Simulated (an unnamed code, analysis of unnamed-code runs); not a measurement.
## V_Cl in Li2ZnCl4 (Fd-3m), charge 0

One charge state (0) of a vacancy in Li2ZnCl4 (Fd-3m), run in a cell of 56 host atoms with 1 Cl taken out.

Calculated with the unnamed code; plane-wave PAW DFT, PBEsol; relaxation and single points of a defect supercell.

## Step 1: The structure

The cell holds 55 atoms: 16 Li, 8 Zn and 31 Cl. Its edges and angles: a = 10.232 Å, b = 10.232 Å, c = 10.232 Å, α = 90.0°, β = 90.0°, γ = 90.0°. It derives from Li2ZnCl4 (space group Fd-3m). Nearest the centre at fractional (0.378, 0.622, 0.622): Zn22 at 2.28 Å, Li12 at 2.52 Å, Li6 at 2.52 Å, Li1 at 2.52 Å, Cl50 at 3.52 Å, Cl55 at 3.52 Å, Cl32 at 3.52 Å, Cl40 at 3.62 Å.

Screening for the image-charge correction: ε∞ = 3.24, ε0 = 8.04, from a response run on this crystal (DFPT, PBEsol) at that run's own cell.

The cell's shortest repeat is 10.2 Å.

The total moment is held at 1 μB.

## Step 2: Geometry, PBEsol

Each atom starts 0.05 Å or so off its site in a random direction: a symmetric start keeps its symmetry, and would miss off-centre moves and Jahn–Teller distortions. Forces are taken at the zone centre alone. The electron count is odd, so at least one spin is unpaired; this run locks the moment at 1 μB.

q0_M1.relax_smeared/input.yaml reads:

```yaml
crystal:
  lattice:
    - [10.23227833, 0.0, 0.0]
    - [0.0, 10.23227833, 0.0]
    - [0.0, 0.0, 10.23227833]
  atoms:
    - { symbol: Li, position: [0.375, 0.375, 0.625] }
    - { symbol: Li, position: [0.375, 0.875, 0.125] }
    - { symbol: Li, position: [0.875, 0.375, 0.125] }
    - { symbol: Li, position: [0.875, 0.875, 0.625] }
    - { symbol: Li, position: [0.375, 0.125, 0.875] }
    - { symbol: Li, position: [0.375, 0.625, 0.375] }
    - { symbol: Li, position: [0.875, 0.125, 0.375] }
    - { symbol: Li, position: [0.875, 0.625, 0.875] }
    - { symbol: Li, position: [0.125, 0.125, 0.625] }
    - { symbol: Li, position: [0.125, 0.625, 0.125] }
    - { symbol: Li, position: [0.625, 0.125, 0.125] }
    - { symbol: Li, position: [0.625, 0.625, 0.625] }
    - { symbol: Li, position: [0.125, 0.375, 0.875] }
    - { symbol: Li, position: [0.125, 0.875, 0.375] }
    - { symbol: Li, position: [0.625, 0.375, 0.375] }
    - { symbol: Li, position: [0.625, 0.875, 0.875] }
    - { symbol: Zn, position: [0.0, 0.0, 0.0] }
    - { symbol: Zn, position: [0.0, 0.5, 0.5] }
    - { symbol: Zn, position: [0.5, 0.0, 0.5] }
    - { symbol: Zn, position: [0.5, 0.5, 0.0] }
    - { symbol: Zn, position: [0.25, 0.25, 0.25] }
    - { symbol: Zn, position: [0.25, 0.75, 0.75] }
    - { symbol: Zn, position: [0.75, 0.25, 0.75] }
    - { symbol: Zn, position: [0.75, 0.75, 0.25] }
    - { symbol: Cl, position: [0.37837204, 0.12162796, 0.12162796] }
    - { symbol: Cl, position: [0.37837204, 0.62162796, 0.62162796] }
    - { symbol: Cl, position: [0.87837204, 0.12162796, 0.62162796] }
    - { symbol: Cl, position: [0.87837204, 0.62162796, 0.12162796] }
    - { symbol: Cl, position: [0.37162796, 0.37162796, 0.87162796] }
    - { symbol: Cl, position: [0.37162796, 0.87162796, 0.37162796] }
    - { symbol: Cl, position: [0.87162796, 0.37162796, 0.37162796] }
    - { symbol: Cl, position: [0.87162796, 0.87162796, 0.87162796] }
    - { symbol: Cl, position: [0.37837204, 0.37837204, 0.37837204] }
    - { symbol: Cl, position: [0.37837204, 0.87837204, 0.87837204] }
    - { symbol: Cl, position: [0.87837204, 0.37837204, 0.87837204] }
    - { symbol: Cl, position: [0.87837204, 0.87837204, 0.37837204] }
    - { symbol: Cl, position: [0.37162796, 0.12837204, 0.62837204] }
    - { symbol: Cl, position: [0.37162796, 0.62837204, 0.12837204] }
    - { symbol: Cl, position: [0.87162796, 0.12837204, 0.12837204] }
    - { symbol: Cl, position: [0.87162796, 0.62837204, 0.62837204] }
    - { symbol: Cl, position: [0.12837204, 0.37162796, 0.62837204] }
    - { symbol: Cl, position: [0.12837204, 0.87162796, 0.12837204] }
    - { symbol: Cl, position: [0.62837204, 0.37162796, 0.12837204] }
    - { symbol: Cl, position: [0.62837204, 0.87162796, 0.62837204] }
    - { symbol: Cl, position: [0.12837204, 0.12837204, 0.87162796] }
    - { symbol: Cl, position: [0.12837204, 0.62837204, 0.37162796] }
    - { symbol: Cl, position: [0.62837204, 0.12837204, 0.37162796] }
    - { symbol: Cl, position: [0.62837204, 0.62837204, 0.87162796] }
    - { symbol: Cl, position: [0.12162796, 0.37837204, 0.12162796] }
    - { symbol: Cl, position: [0.12162796, 0.87837204, 0.62162796] }
    - { symbol: Cl, position: [0.62162796, 0.37837204, 0.62162796] }
    - { symbol: Cl, position: [0.62162796, 0.87837204, 0.12162796] }
    - { symbol: Cl, position: [0.12162796, 0.12162796, 0.37837204] }
    - { symbol: Cl, position: [0.12162796, 0.62162796, 0.87837204] }
    - { symbol: Cl, position: [0.62162796, 0.12162796, 0.87837204] }
    - { symbol: Cl, position: [0.62162796, 0.62162796, 0.37837204] }
  supercell: [1, 1, 1]
  defects: [{ vacancy: 25 }]
basis:
  ecutwfc: 420
  xc_grid: 2
hamiltonian:
  xc: pbesol
  pseudopotentials: { kind: paw, paw: { folder: soft_1 }, xc_functional: pbe }
kpoints:
  mp_grid: { grid: [1, 1, 1] }
magnetization:
  spin_polarized: true
  initial_magnetization: 1
  spin_locking: { lock_magnetization: hard }
scf:
  occupations: { method: fermi_dirac, width: 0.01 }
  max_iter: 60
output:
  forces: true
  charged_corrections: { epsilon: 3.24, static_epsilon: 8.04 }
relax:
  f_tol: 0.01
  max_steps: 80
  random_displacement: { amplitude: 0.05, seed: 409 }
checkpoint:
  write: "../q0_M1.relax_smeared.run"
  compress: false
  write_wavefunctions: true
  write_every: 100000
```

On the command line:

```console
$ dft run input.yaml --threads 4 --pin off --max-ram 7536MiB --backend cpu --events-out ev --progress --plain --runs-dir out
```

Numbers of over 12 decimals in the logs are rounded to 6 here.

What it wrote:

```text
[... repeated set-up lines and file paths are left out, and long positions are rounded to six places ...]
Engine: dft, aarch64-unknown-linux-gnu
Pseudopotentials: kind: paw
Pseudopotential: Li, paw, valence charge 3, recommended cutoff 420 eV (normal), soft_1/Li.paw
Pseudopotential: Zn, paw, valence charge 12, recommended cutoff 420 eV (normal), soft_1/Zn.paw
Pseudopotential: Cl, paw, valence charge 7, recommended cutoff 420 eV (normal), soft_1/Cl.paw
Functional definition: PBEsol
  exchange = pbesol_x
  correlation = pbesol_c
Crystal: 55 atoms, lattice volume = 1071.315 Å³
Basis set: ecut = 420 eV, 20863 PW (Γ), exchange–correlation on 144×144×144 points (8 copies of the dense FFT grid, shifted against one another)
Bands: 236, of which v1, the nominal top of the filled ones, is band 181 counted from 1 (180 counted from 0)
Symmetry: 1 space group operations
k-points: 1
Non-local potential: Li, projectors of the file, l = 0: 3, l = 1: 2, l = 2: 1
Non-local potential: Zn, projectors of the file, l = 0: 2, l = 1: 2, l = 2: 3, l = 3: 1
Non-local potential: Cl, projectors of the file, l = 0: 2, l = 1: 2, l = 2: 1
PAW form: soft (Blöchl's): semilocal exchange-correlation on the pseudo side does not see the compensation charge
PAW frozen core: Zn, regenerated for the run's functional, and the local potential with it (the file was generated under x = pbe(κ = 0.804, μ = 0.219515), c = pbe(β = 0.066725))
PAW frozen core: Cl, regenerated for the run's functional, and the local potential with it (the file was generated under x = pbe(κ = 0.804, μ = 0.219515), c = pbe(β = 0.066725))
PAW one-centre angular grid: Li, 110 points (default); XC on 64 Gauss nodes
PAW one-centre angular grid: Zn, 590 points (default); XC on 64 Gauss nodes
PAW one-centre angular grid: Cl, 110 points (default); XC on 64 Gauss nodes
Initial density: superposition of atomic densities (chi_scale 0.1, normalization cell, long waves kept (reshape's long-wave potential 0.24 eV rms))
Starting moments: Σ|m| = 1 μB on 55 of 55 sites
Initial wavefunctions: pseudopotential atomic-orbital guess
Functional: x = pbesol(κ = 0.804, μ = 0.123457), c = pbesol(β = 0.046)
SCF iter   1: F=—  HF=-62478.725763 eV  |F-HF|=—  |Δ(HF+E_count)|=         —  Δρ=4.26e-2 (↑4.14e-2 ↓4.26e-2)  dr2=4.83e1  dr2_m=7.07e-2  M=1.000 μB ∫|m|=1.017 μB  β_m=0.30  ethr=3.10e-3  ⟨swp⟩=7.0  Hψ=2386  notcnv=0  defer=86
preconditioner: auto → Resta (q_TF=auto, 2.276 Å⁻¹)  ε∞=3.3  [insulator: Δε(μ)=1.139 eV  Ē_g=13.609 eV  σ=0.010 eV  W_gap=1.00  n_scr=202 (ndim 8)  ℏωp=20.6 eV  f_vac=0.003  D(μ)=0.00/eV (n_scr^D=0)  ε∞_Penn≈3.3]
spin=Collinear: Resta preconditioning applied to the charge; magnetization (m = ρ↑ − ρ↓) channel mixes plain (no charge-response kernel on spin).
SCF iter   2: F=—  HF=-62465.274338 eV  |F-HF|=—  |Δ(HF+E_count)|=    1.35e1  Δρ=1.96e-2 (↑1.85e-2 ↓1.96e-2)  dr2=1.17e1  dr2_m=3.19e-2  M=1.000 μB ∫|m|=1.019 μB  β_m=0.41  ethr=3.10e-3  ⟨swp⟩=3.0  Hψ=845  notcnv=0  defer=94
SCF iter   3: F=—  HF=-62461.500256 eV  |F-HF|=—  |Δ(HF+E_count)|=    3.77e0  Δρ=4.96e-3 (↑4.43e-3 ↓4.96e-3)  dr2=1.09e0  dr2_m=6.14e-3  M=1.000 μB ∫|m|=1.037 μB  β_m=0.54  ethr=3.10e-3  ⟨swp⟩=2.5  Hψ=671  notcnv=0  defer=94
SCF iter   4: F=—  HF=-62461.443255 eV  |F-HF|=—  |Δ(HF+E_count)|=   5.70e-2  Δρ=1.96e-3 (↑1.96e-3 ↓1.89e-3)  dr2=1.51e-1  dr2_m=6.98e-4  M=1.000 μB ∫|m|=1.055 μB  β_m=0.77  ethr=3.03e-4  ⟨swp⟩=3.0  Hψ=845  notcnv=0  defer=94
SCF iter   5: F=—  HF=-62461.563305 eV  |F-HF|=—  |Δ(HF+E_count)|=   1.20e-1  Δρ=8.40e-4 (↑8.40e-4 ↓8.27e-4)  dr2=1.84e-2  dr2_m=7.17e-6  M=1.000 μB ∫|m|=1.064 μB  β_m=0.88  ethr=4.19e-5  ⟨swp⟩=3.0  Hψ=679  notcnv=0  defer=94
SCF iter   6: F=—  HF=-62461.563674 eV  |F-HF|=—  |Δ(HF+E_count)|=   3.68e-4  Δρ=4.82e-4 (↑4.82e-4 ↓4.71e-4)  dr2=5.07e-3  dr2_m=2.43e-6  M=1.000 μB ∫|m|=1.065 μB  β_m=0.67  ethr=5.09e-6  ⟨swp⟩=3.0  Hψ=840  notcnv=0  defer=94
SCF iter   7: F=—  HF=-62461.561764 eV  |F-HF|=—  |Δ(HF+E_count)|=   1.91e-3  Δρ=2.10e-4 (↑2.10e-4 ↓2.03e-4)  dr2=1.01e-3  dr2_m=7.67e-7  M=1.000 μB ∫|m|=1.065 μB  β_m=0.84  ethr=1.40e-6  ⟨swp⟩=2.0  Hψ=662  notcnv=0  defer=94
SCF iter   8: F=—  HF=-62461.562739 eV  |F-HF|=—  |Δ(HF+E_count)|=   9.75e-4  Δρ=2.96e-5 (↑2.96e-5 ↓2.93e-5)  dr2=3.12e-5  dr2_m=5.14e-8  M=1.000 μB ∫|m|=1.065 μB  β_m=0.82  ethr=2.80e-7  ⟨swp⟩=2.0  Hψ=652  notcnv=0  defer=94
SCF iter   9: F=—  HF=-62461.562764 eV  |F-HF|=—  |Δ(HF+E_count)|=   2.53e-5  Δρ=1.10e-5 (↑1.07e-5 ↓1.10e-5)  dr2=3.85e-6  dr2_m=1.35e-8  M=1.000 μB ∫|m|=1.065 μB  β_m=0.86  ethr=8.65e-9  ⟨swp⟩=2.0  Hψ=651  notcnv=0  defer=94
SCF iter  10: F=-62461.562764 eV  HF=-62461.562766 eV  |F-HF|=2.40e-6  |Δ(HF+E_count)|=   2.42e-6  Δρ=8.89e-6 (↑8.89e-6 ↓8.24e-6)  dr2=1.65e-6  dr2_m=2.96e-9  M=1.000 μB ∫|m|=1.065 μB  ethr=6.93e-10  ⟨swp⟩=5.0  Hψ=1443  notcnv=0
SCF 1 converged in 10 iterations: F = -62461.562764 eV  dr2 = 1.65e-6
  greatest PAW one-centre occupation: 1.000 electrons in one spin orbital (limit 2), on the Li atom at site 0 (counted from 0), in its partial waves of l = 0
relax step   1: F+E_penalty+E_count = -62461.56276395 eV  Δ(F+E_penalty+E_count) = +0.000e0 eV  max|allowed force component| = 7.033e-1 eV/Å  Δτ_max = 0.0000 Å  (10 SCF iters, dr2 threshold 2.50e-6 eV, accepted)
[... the SCF cycles and remarks between the steps are left out from here to the last step ...]
relax step   2: F+E_penalty+E_count = -62461.87118672 eV  Δ(F+E_penalty+E_count) = -3.084e-1 eV  max|allowed force component| = 4.753e-1 eV/Å  Δτ_max = 0.1366 Å  (6 SCF iters, dr2 threshold 3.09e-5 eV, accepted)
relax step   3: F+E_penalty+E_count = -62462.02300117 eV  Δ(F+E_penalty+E_count) = -1.518e-1 eV  max|allowed force component| = 1.088e-1 eV/Å  Δτ_max = 0.2000 Å  (7 SCF iters, dr2 threshold 1.41e-5 eV, accepted)
relax step   4: F+E_penalty+E_count = -62462.02116696 eV  Δ(F+E_penalty+E_count) = +1.834e-3 eV  max|allowed force component| = 8.742e-2 eV/Å  Δτ_max = 0.0718 Å  (8 SCF iters, dr2 threshold 7.40e-7 eV, rejected (line search))
relax step   5: F+E_penalty+E_count = -62462.03602128 eV  Δ(F+E_penalty+E_count) = -1.302e-2 eV  max|allowed force component| = 3.137e-2 eV/Å  Δτ_max = 0.0357 Å  (8 SCF iters, accepted)
SCF iter   1: F=—  HF=-62462.046282 eV  |F-HF|=—  |Δ(HF+E_count)|=         —  Δρ=1.08e-3 (↑9.75e-4 ↓1.08e-3)  dr2=2.46e-2  dr2_m=2.79e-4  M=1.000 μB ∫|m|=1.058 μB  β_m=0.30  ethr=4.57e-5  ⟨swp⟩=7.5  Hψ=1493  notcnv=0  defer=94
SCF iter   2: F=—  HF=-62462.041923 eV  |F-HF|=—  |Δ(HF+E_count)|=   4.36e-3  Δρ=7.63e-4 (↑6.78e-4 ↓7.63e-4)  dr2=1.16e-2  dr2_m=1.30e-4  M=1.000 μB ∫|m|=1.058 μB  β_m=0.62  ethr=6.81e-6  ⟨swp⟩=2.5  Hψ=754  notcnv=0  defer=94
SCF iter   3: F=—  HF=-62462.038742 eV  |F-HF|=—  |Δ(HF+E_count)|=   3.18e-3  Δρ=1.18e-4 (↑1.15e-4 ↓1.18e-4)  dr2=4.03e-4  dr2_m=1.57e-6  M=1.000 μB ∫|m|=1.059 μB  β_m=0.56  ethr=3.22e-6  ⟨swp⟩=3.0  Hψ=679  notcnv=0  defer=94
SCF iter   4: F=—  HF=-62462.038606 eV  |F-HF|=—  |Δ(HF+E_count)|=   1.36e-4  Δρ=5.08e-5 (↑5.08e-5 ↓4.91e-5)  dr2=1.05e-4  dr2_m=5.58e-7  M=1.000 μB ∫|m|=1.059 μB  β_m=0.76  ethr=1.12e-7  ⟨swp⟩=2.0  Hψ=651  notcnv=0  defer=94
SCF iter   5: F=—  HF=-62462.038628 eV  |F-HF|=—  |Δ(HF+E_count)|=   2.18e-5  Δρ=2.31e-5 (↑2.31e-5 ↓2.22e-5)  dr2=2.55e-5  dr2_m=7.61e-8  M=1.000 μB ∫|m|=1.059 μB  β_m=0.67  ethr=2.90e-8  ⟨swp⟩=3.0  Hψ=679  notcnv=0  defer=94
SCF iter   6: F=—  HF=-62462.039519 eV  |F-HF|=—  |Δ(HF+E_count)|=   8.92e-4  Δρ=8.40e-6 (↑8.40e-6 ↓8.17e-6)  dr2=4.31e-6  dr2_m=1.16e-8  M=1.000 μB ∫|m|=1.059 μB  β_m=0.83  ethr=7.08e-9  ⟨swp⟩=2.0  Hψ=571  notcnv=0  defer=94
SCF iter   7: F=—  HF=-62462.039519 eV  |F-HF|=—  |Δ(HF+E_count)|=   8.02e-7  Δρ=2.22e-6 (↑2.22e-6 ↓2.20e-6)  dr2=2.63e-7  dr2_m=6.77e-10  M=1.000 μB ∫|m|=1.059 μB  β_m=0.92  ethr=1.19e-9  ⟨swp⟩=3.0  Hψ=667  notcnv=0  defer=94
SCF iter   8: F=-62462.039519 eV  HF=-62462.039519 eV  |F-HF|=1.13e-7  |Δ(HF+E_count)|=   3.22e-8  Δρ=1.82e-6 (↑1.82e-6 ↓1.79e-6)  dr2=8.88e-8  dr2_m=1.27e-10  M=1.000 μB ∫|m|=1.059 μB  ethr=2.77e-11  ⟨swp⟩=4.0  Hψ=1437  notcnv=0
SCF 6 converged in 8 iterations: F = -62462.039519 eV  dr2 = 8.88e-8
relax step   6: F+E_penalty+E_count = -62462.03951858 eV  Δ(F+E_penalty+E_count) = -3.497e-3 eV  max|allowed force component| = 6.663e-3 eV/Å  Δτ_max = 0.0349 Å  (8 SCF iters, accepted)
NSCF: frozen V_eff on 1 k-points
the band table was solved once a step of the walk had ended and its energy, with any forces and stress, was formed, with the checks that follow a solve (2534 applications of the Hamiltonian). They found nothing against the state; [...]
SCF converged after 8 iterations
Stability checked in part: among states of this total moment the steps that led to this state did not find it unstable. No probe was made; neither looks for a lower state of another moment (fixed_total_moment; see scf.lower_state_search)
Magnetization: 1.0000 μB (181.0000 up, 180.0000 down)
Absolute magnetization: 1.0662 μB (∫|ρ↑−ρ↓|, with the PAW one-centre terms)
Spin contamination: 0.0021 ħ² per cell (⟨S²⟩ above its minimum at these occupations)
Per-site moments (μB) at R_I (Å): [(0.00146398, 0.978658), (0.00204318, 1.010875), (0.00025614, 1.039069), [... 52 left out ...]
Free energy (F): -62462.039519 eV
Harris-Foulkes:  -62462.039519 eV  (|F-HF|=1.13e-7)
Internal energy: -62462.039519 eV  (E = F + TS)
E sigma→0 (E₀):  -62462.039519 eV
Fermi energy:    5.197869 (↑ 5.512781, ↓ 3.782890) eV
--- Per-component energies (eV) ---
  E_band       = -2147.441155
  E_kinetic    = 6175.515703
  E_local      = -28298.066374  (includes V_loc(G=0)·N_el)
  E_nonlocal   = 7261.748639
  E_hartree    = 10324.300258
  E_xc         = -4061.223437
  E_vxc        = -4191.882531  (∫ρ·V_xc dr)
  E_paw        = -35148.831111  (= ΣΔE_a)
  E_vpaw       = -3743.382255  (= ΣTr[D̂ρ^β])
  E_aug_tail   = 0.005474  (compensation charges beyond the density's cutoff)
  E_ewald      = -18724.298915
  E_core_change = 8.810245  (= ΣΔE_core)
  E_smearing   = -0.000000  (= −TS)
  E_closure    = -0.000000  (closes the sum)
  Σ components = -62462.039519   (vs F -62462.039519, Δ=0.00e0)
--- Forces (eV/Å), atoms counted from 1 ---
  atom   1  Li     0.00195637    -0.00212453    -0.00224287
  atom   2  Li    -0.00025211     0.00126558     0.00055941
  [... 3 atoms left out ...]
  atom   6  Li     0.00230640    -0.00328900    -0.00249695
  [... 5 atoms left out ...]
  atom  12  Li     0.00344710    -0.00171006    -0.00325435
  [... 9 atoms left out ...]
  atom  22  Zn    -0.00099007    -0.00003652     0.00085406
  [... 5 atoms left out ...]
  atom  28  Cl     0.00027432    -0.00070702    -0.00179108
  [... 3 atoms left out ...]
  atom  32  Cl     0.00104141     0.00344242     0.00167058
  [... 7 atoms left out ...]
  atom  40  Cl     0.00064866     0.00009010    -0.00032882
  [... 4 atoms left out ...]
  atom  45  Cl     0.00160145    -0.00008004     0.00005939
  [... 4 atoms left out ...]
  atom  50  Cl    -0.00305578     0.00373602     0.00025884
  [... 4 atoms left out ...]
  atom  55  Cl    -0.00204820    -0.00114151     0.00333203
  max |Σ_I F_I| component: 6.49e-5 eV/Å
--- Band table (eV) ---
  k-point 0 ↑: bands = ["-41.0341", "-41.0333", "-41.0331", "-40.9730", [... 228 left out ...] "11.7101", "11.7442", "11.8206", "11.8212"]
  k-point 0 ↓: bands = ["-41.0322", "-41.0314", "-41.0311", "-40.9729", [... 228 left out ...] "11.7271", "11.7534", "11.8323", "11.8326"]
--- Relaxed structure (6 steps of the walk, 5 accepted, 0 SCFs on fresh bases) ---
  F+E_penalty+E_count = -62462.03951858 eV   max|allowed force component| = 6.663e-3 eV/Å
  atoms:
    - { symbol: Li, position: [0.378089, 0.352610, 0.622693] }
    - { symbol: Li, position: [0.371851, 0.877575, 0.121873] }
    [... 3 atoms left out ...]
    - { symbol: Li, position: [0.377992, 0.622253, 0.353200] }
    [... 5 atoms left out ...]
    - { symbol: Li, position: [0.647446, 0.622099, 0.622794] }
    [... 9 atoms left out ...]
    - { symbol: Zn, position: [0.261486, 0.739069, 0.739344] }
    [... 5 atoms left out ...]
    - { symbol: Cl, position: [0.371318, 0.373352, 0.866766] }
    [... 3 atoms left out ...]
    - { symbol: Cl, position: [0.377530, 0.382658, 0.383203] }
    [... 7 atoms left out ...]
    - { symbol: Cl, position: [0.133997, 0.373330, 0.629414] }
    [... 4 atoms left out ...]
    - { symbol: Cl, position: [0.133928, 0.628916, 0.373804] }
    [... 4 atoms left out ...]
    - { symbol: Cl, position: [0.617581, 0.382563, 0.623130] }
    [... 4 atoms left out ...]
    - { symbol: Cl, position: [0.617510, 0.622642, 0.383190] }
```

Run time: 77 s. Hardware: 4 threads of Arm Neoverse V1, shared host; peak memory 1.7 GiB; 5 min of CPU time.

The steps of the relaxation:

```csv
step,energy less that of the first step (eV),largest force component (eV/Å)
1,0.0000,0.7033
2,-0.3084,0.4753
3,-0.4602,0.1088
4,-0.4584,0.0874
5,-0.4733,0.0314
6,-0.4768,0.0067
```

Relaxation step 4 was tried and not accepted.

The atoms that moved most (Å, from the sites as typed, ahead of the random displacement, the mean shift of all atoms taken out):

```csv
atom,dx,dy,dz,length
Li1,0.031,-0.231,-0.030,0.235
Li6,0.030,-0.030,-0.230,0.234
Li12,0.229,-0.031,-0.029,0.233
Zn22,0.117,-0.113,-0.116,0.200
Cl36,-0.003,-0.078,0.003,0.078
Cl37,-0.003,0.003,-0.077,0.077
Cl39,0.077,0.003,0.002,0.077
Li14,-0.011,0.010,0.066,0.068
```

The largest force component ends at 0.0067 eV/Å, within the tolerance of 0.01 eV/Å. The energy fell by 0.48 eV, counted from the randomly displaced start.

Neighbours of the ideal centre at the end:

```csv
atom,distance (Å)
Zn22,2.080
Li6,2.747
Li1,2.753
Li12,2.753
Cl32,3.454
Cl55,3.455
Cl50,3.460
Cl45,3.563
Cl29,3.563
Cl40,3.566
Cl43,3.569
Cl28,3.571
Cl47,3.573
```

(Continued in part 2 of 2.)

[Logs are printed without paths, hosts, clocks, repeated set-up lines and the standing remarks that a program may print on its own settings, such as how far it seeks lower states.]

[Hosts, paths, dates, database ids (printed as entryN), source tags and the programs' standing remarks are cut or masked in the printed files.]

[A defect's name tells the site on which it was built; relaxed atoms can leave that site.]

[For some hosts the program warned that the k-mesh of the response run may be too coarse for force constants and the static dielectric constant; such warnings are not shown here.]
